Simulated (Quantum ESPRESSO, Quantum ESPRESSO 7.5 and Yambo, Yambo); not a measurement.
# Mg2Ge (Fm-3m): a self-consistent loop beyond G0W0, cycle by cycle

Wanted: G0W0 and self-consistent gaps of Mg2Ge (Fm-3m).

Method: PBE and many-body steps on it, plane waves, in Quantum ESPRESSO 7.5 and Yambo 5.3.0.

Report form: the programs' logs are mostly left out.

The database entry behind the starting cell differs from later determinations by our own check (0.1 to 0.3 % short, probably kX units), so it need not match the best structure at ambient conditions.

## 1. The structure

Symmetry: Fm-3m, No. 225, cubic system. Conventional cell: a = 6.378 Å, b = 6.378 Å, c = 6.378 Å, α = 90.00°, β = 90.00°, γ = 90.00°. Nearest to Mg lie 4 Ge at 2.76 Å. Nearest to Ge lie 8 Mg at 2.76 Å. Farther neighbours are not listed.

The cell and positions come from the Crystallography Open Database and are kept as given unless a step says otherwise.

## 2. Empty states on the mesh, 4×4×4 mesh, 89 bands

This step: Quantum ESPRESSO 7.5; DFT, PBE, plane waves, norm-conserving pseudopotentials.

The sums over transitions need many empty states on a uniform mesh; this step solves for them.

File pw.in:

```
&control
  calculation = 'nscf'
  prefix = 'x'
  outdir = 'o'
  pseudo_dir = 'pseudo'
/
&system
  ibrav = 0
  nat = 3
  ntyp = 2
  ecutwfc = 116.0
  nbnd = 89
  force_symmorphic = .true.
/
&electrons
  conv_thr = 1e-9
  electron_maxstep = 80
  diago_full_acc = .true.
  diago_thr_init = 5e-6
/
ATOMIC_SPECIES
  Mg 24.305 Mg.upf
  Ge 72.63 Ge.upf
CELL_PARAMETERS angstrom
  0.0000000000 3.1890000000 3.1890000000
  3.1890000000 0.0000000000 3.1890000000
  3.1890000000 3.1890000000 -0.0000000000
ATOMIC_POSITIONS crystal
  Mg 0.2500000000 0.2500000000 0.2500000000
  Mg 0.7500000000 0.7500000000 0.7500000000
  Ge 0.0000000000 0.0000000000 0.0000000000
K_POINTS automatic
  4 4 4 0 0 0
```

On the command line:

```bash
OMP_NUM_THREADS=1 mpirun -n 4 pw.x -nk 4 -in pw.in > pw.out
```

The job ended after 11 s (4 MPI ranks of Arm Neoverse V1, shared host; peak memory 0.6 GiB).

This step gave:

```yaml
gap: 0.1347 eV
k_of_the_valence_top: 0, 0, 0
k_of_the_conduction_bottom: 0, -0.5, -0.5
least_direct_gap: 1.045 eV
k_points_computed: 8
lowest_point_of_the_top_converged_band_above_the_valence_top: 50.9920 eV
```

On this mesh the gap is 0.135 eV.

The density comes from a self-consistent run that is not shown.

## 3. Conversion and set-up

This step: Yambo 5.3.0; conversion and set-up on PBE, plane waves, norm-conserving pseudopotentials.

The states are converted to the many-body program's format and the q mesh is built.

On the command line:

```bash
(cd o/x.save; p2y > p2y.log; mv SAVE ../..); yambo > setup.log
```

## 4. G0W0

G0W0 replaces the xc potential by the self-energy, built once from these orbitals. Only a window of levels is corrected, while the sums run over the empty bands that the input names.

This step: G0W0 on PBE, plane waves, norm-conserving pseudopotentials.

File gw1.in:

```
HF_and_locXC
gw0
dyson
ppa
em1d
rim_cut
RandQpts= 1000000
RandGvec= 1 RL
EXXRLvcs= 116 Ry
VXCRLvcs= 464 Ry
Chimod= "HARTREE"
% BndsRnXp
 1 | 89 |
%
NGsBlkXp= 8.5 Ry
% LongDrXp
 1 | 1 | 1 |
%
% GbndRnge
 1 | 89 |
%
DysSolver= "n"
ExtendOut
PPAPntXp= 27.21138 eV
% QPkrange
 1 | 8 | 18 | 26 |
%
```

On the command line:

```bash
OMP_NUM_THREADS=1 mpirun -n 4 yambo -F gw1.in -J gw1 -C gw1 > gw1.log
```

This step gave:

| Property | Result |
| --- | --- |
| G0W0 gap on the mesh | 0.3775 eV |
| starting gap on the mesh | 0.1347 eV |
| k of the valence top | 0, 0, 0 |
| k of the conduction bottom | 0, -0.5, -0.5 |
| least direct G0W0 gap on the computed points | 1.596 eV |
| Z at the valence top | 0.7762 |
| Z at the conduction bottom | 0.7880 |

The gap on the mesh goes from 0.13 eV to 0.38 eV, a correction of +0.24 eV.

## 5. evGW0, cycle 1

This step: evGW0 on PBE, plane waves, norm-conserving pseudopotentials.

gw2.in, as its differences from gw1.in of step 4:

```diff
@@ -27 +27,2 @@
 %
+GfnQPdb= "E < ./gw1/ndb.QP"
```

On the command line:

```bash
OMP_NUM_THREADS=1 mpirun -n 4 yambo -F gw2.in -J gw2,gw1_W -C gw2 > gw2.log
```

This step gave:

- quasiparticle gap on the mesh: 0.4048 eV
- gap of the density functional on the mesh: 0.1347 eV
- k of the valence top: 0, 0, 0
- k of the conduction bottom: 0, -0.5, -0.5
- least direct quasiparticle gap on the computed points: 1.654 eV
- Z at the valence top: 0.7787
- Z at the conduction bottom: 0.7931

Against G0W0 in Yambo (4×4×4 mesh, 89 bands, screening to 115.6 eV, Godby-Needs plasmon pole), the gap moves by +0.027 eV.

The program's own table gives 0.455 eV, which is too large where the input levels are shifted: this version takes Σc at the unshifted level E₀, yet steps from the shifted one. The value above is the Newton step from E₀, E₀ + Z(Σc + Σx − Vxc), rebuilt from the printed columns.

## 6. evGW0, cycle 2

The corrected levels of the last cycle go back in.

gw3.in, as its differences from gw2.in of step 5:

```diff
@@ -27,2 +27,2 @@
 %
-GfnQPdb= "E < ./gw1/ndb.QP"
+GfnQPdb= "E < ./gw2_fix/ndb.QP"
```

On the command line:

```bash
OMP_NUM_THREADS=1 mpirun -n 4 yambo -F gw3.in -J gw3,gw1_W -C gw3 > gw3.log
```

Numbers from this step:

```
quasiparticle gap on the mesh                         : 0.4077 eV
gap of the density functional on the mesh             : 0.1347 eV
k of the valence top                                  : 0, 0, 0
k of the conduction bottom                            : 0, -0.5, -0.5
least direct quasiparticle gap on the computed points : 1.661 eV
```

Against the cycle before, the gap moves by +0.003 eV.

The program's own table gives 0.463 eV, which is too large where the input levels are shifted: this version takes Σc at the unshifted level E₀, yet steps from the shifted one. The value above is the Newton step from E₀, E₀ + Z(Σc + Σx − Vxc), rebuilt from the printed columns.

## 7. evGW, cycle 1

This step: evGW on PBE, plane waves, norm-conserving pseudopotentials.

gw4.in, as its differences from gw3.in of step 6:

```diff
@@ -27,2 +27,3 @@
 %
-GfnQPdb= "E < ./gw2_fix/ndb.QP"
+GfnQPdb= "E < ./gw1/ndb.QP"
+XfnQPdb= "E < ./gw1/ndb.QP"
```

On the command line:

```bash
OMP_NUM_THREADS=1 mpirun -n 4 yambo -F gw4.in -J gw4 -C gw4 > gw4.log
```

This step gave:

* quasiparticle gap on the mesh: 0.4485 eV
* gap of the density functional on the mesh: 0.1347 eV
* k of the valence top: 0, 0, 0
* k of the conduction bottom: 0, -0.5, -0.5
* least direct quasiparticle gap on the computed points: 1.700 eV

Against G0W0 in Yambo (4×4×4 mesh, 89 bands, screening to 115.6 eV, Godby-Needs plasmon pole), the gap moves by +0.071 eV.

The program's own table gives 0.496 eV, which is too large where the input levels are shifted: this version takes Σc at the unshifted level E₀, yet steps from the shifted one. The value above is the Newton step from E₀, E₀ + Z(Σc + Σx − Vxc), rebuilt from the printed columns.

## 8. evGW, cycle 2

gw5.in, as its differences from gw4.in of step 7:

```diff
@@ -27,3 +27,3 @@
 %
-GfnQPdb= "E < ./gw1/ndb.QP"
-XfnQPdb= "E < ./gw1/ndb.QP"
+GfnQPdb= "E < ./gw4_fix/ndb.QP"
+XfnQPdb= "E < ./gw4_fix/ndb.QP"
```

On the command line:

```bash
OMP_NUM_THREADS=1 mpirun -n 4 yambo -F gw5.in -J gw5 -C gw5 > gw5.log
```

This step gave:

```yaml
quasiparticle_gap_on_the_mesh: 0.4661 eV
gap_of_the_density_functional_on_the_mesh: 0.1347 eV
k_of_the_valence_top: 0, 0, 0
k_of_the_conduction_bottom: 0, -0.5, -0.5
least_direct_quasiparticle_gap_on_the_computed_points: 1.722 eV
```

Against the cycle before, the gap moves by +0.018 eV.

The program's own table gives 0.527 eV, which is too large where the input levels are shifted: this version takes Σc at the unshifted level E₀, yet steps from the shifted one. The value above is the Newton step from E₀, E₀ + Z(Σc + Σx − Vxc), rebuilt from the printed columns.

## 9. evGW, cycle 3

gw6.in, as its differences from gw5.in of step 8:

```diff
@@ -27,3 +27,3 @@
 %
-GfnQPdb= "E < ./gw4_fix/ndb.QP"
-XfnQPdb= "E < ./gw4_fix/ndb.QP"
+GfnQPdb= "E < ./gw5_fix/ndb.QP"
+XfnQPdb= "E < ./gw5_fix/ndb.QP"
```

On the command line:

```bash
OMP_NUM_THREADS=1 mpirun -n 4 yambo -F gw6.in -J gw6 -C gw6 > gw6.log
```

Numbers from this step:

- quasiparticle gap on the mesh: 0.4716 eV
- gap of the density functional on the mesh: 0.1347 eV
- k of the valence top: 0, 0, 0
- k of the conduction bottom: 0, -0.5, -0.5
- least direct quasiparticle gap on the computed points: 1.729 eV

Against the cycle before, the gap moves by +0.006 eV.

The program's own table gives 0.535 eV, which is too large where the input levels are shifted: this version takes Σc at the unshifted level E₀, yet steps from the shifted one. The value above is the Newton step from E₀, E₀ + Z(Σc + Σx − Vxc), rebuilt from the printed columns.

## 10. The runs together

| run | mesh | bands | screening cutoff (eV) | DFT gap (eV) | gap on the mesh (eV) | direct (eV) |
| --- | --- | --- | --- | --- | --- | --- |
| G0W0 | 4×4×4 | 89 | 115.6 | 0.135 | 0.377 | 1.596 |
| evGW0, cycle 1 | 4×4×4 | 89 | 115.6 | 0.135 | 0.405 | 1.654 |
| evGW0, cycle 2 | 4×4×4 | 89 | 115.6 | 0.135 | 0.408 | 1.661 |
| evGW, cycle 1 | 4×4×4 | 89 | 115.6 | 0.135 | 0.448 | 1.700 |
| evGW, cycle 2 | 4×4×4 | 89 | 115.6 | 0.135 | 0.466 | 1.722 |
| evGW, cycle 3 | 4×4×4 | 89 | 115.6 | 0.135 | 0.472 | 1.729 |

## 11. Results

| Property | Result |
| --- | --- |
| G0W0 | 0.377 eV |
| evGW0, cycle 1 | 0.405 eV |
| evGW0, cycle 2 | 0.408 eV |
| evGW, cycle 1 | 0.448 eV |
| evGW, cycle 2 | 0.466 eV |
| evGW, cycle 3 | 0.472 eV |
| known limits | not at the basis limit; no spin-orbit coupling; coarse k mesh |

evGW0 ends at 0.41 eV, +0.03 eV from G0W0, after 2 cycles; the last moved the gap by 0.003 eV. evGW ends at 0.47 eV, +0.09 eV from G0W0, after 3 cycles; the last moved the gap by 0.006 eV. Bands and cutoff are finite, so the gap is not at the basis limit. The miss can reach some tenths of an eV and take either sign; the mesh is an error of its own. The 4×4×4 mesh is coarse for this cell, which bears on the long-range parts of exchange and screening. The many-body steps are scalar-relativistic: spin-orbit coupling is not in them.

[Paths, hosts, dates, memory and timing lines, banners, echoed tables and standing remarks are left out of the program output.]

[Logs are printed without paths, hosts, clocks, repeated set-up lines and the standing remarks that a program may print on its own settings, such as how far it seeks lower states.]

[Runs of the session that timed out or met a known fault of the program may be left out.]

[Hosts, paths, dates, database ids (printed as entryN), source tags and the programs' standing remarks are cut or masked in the printed files.]
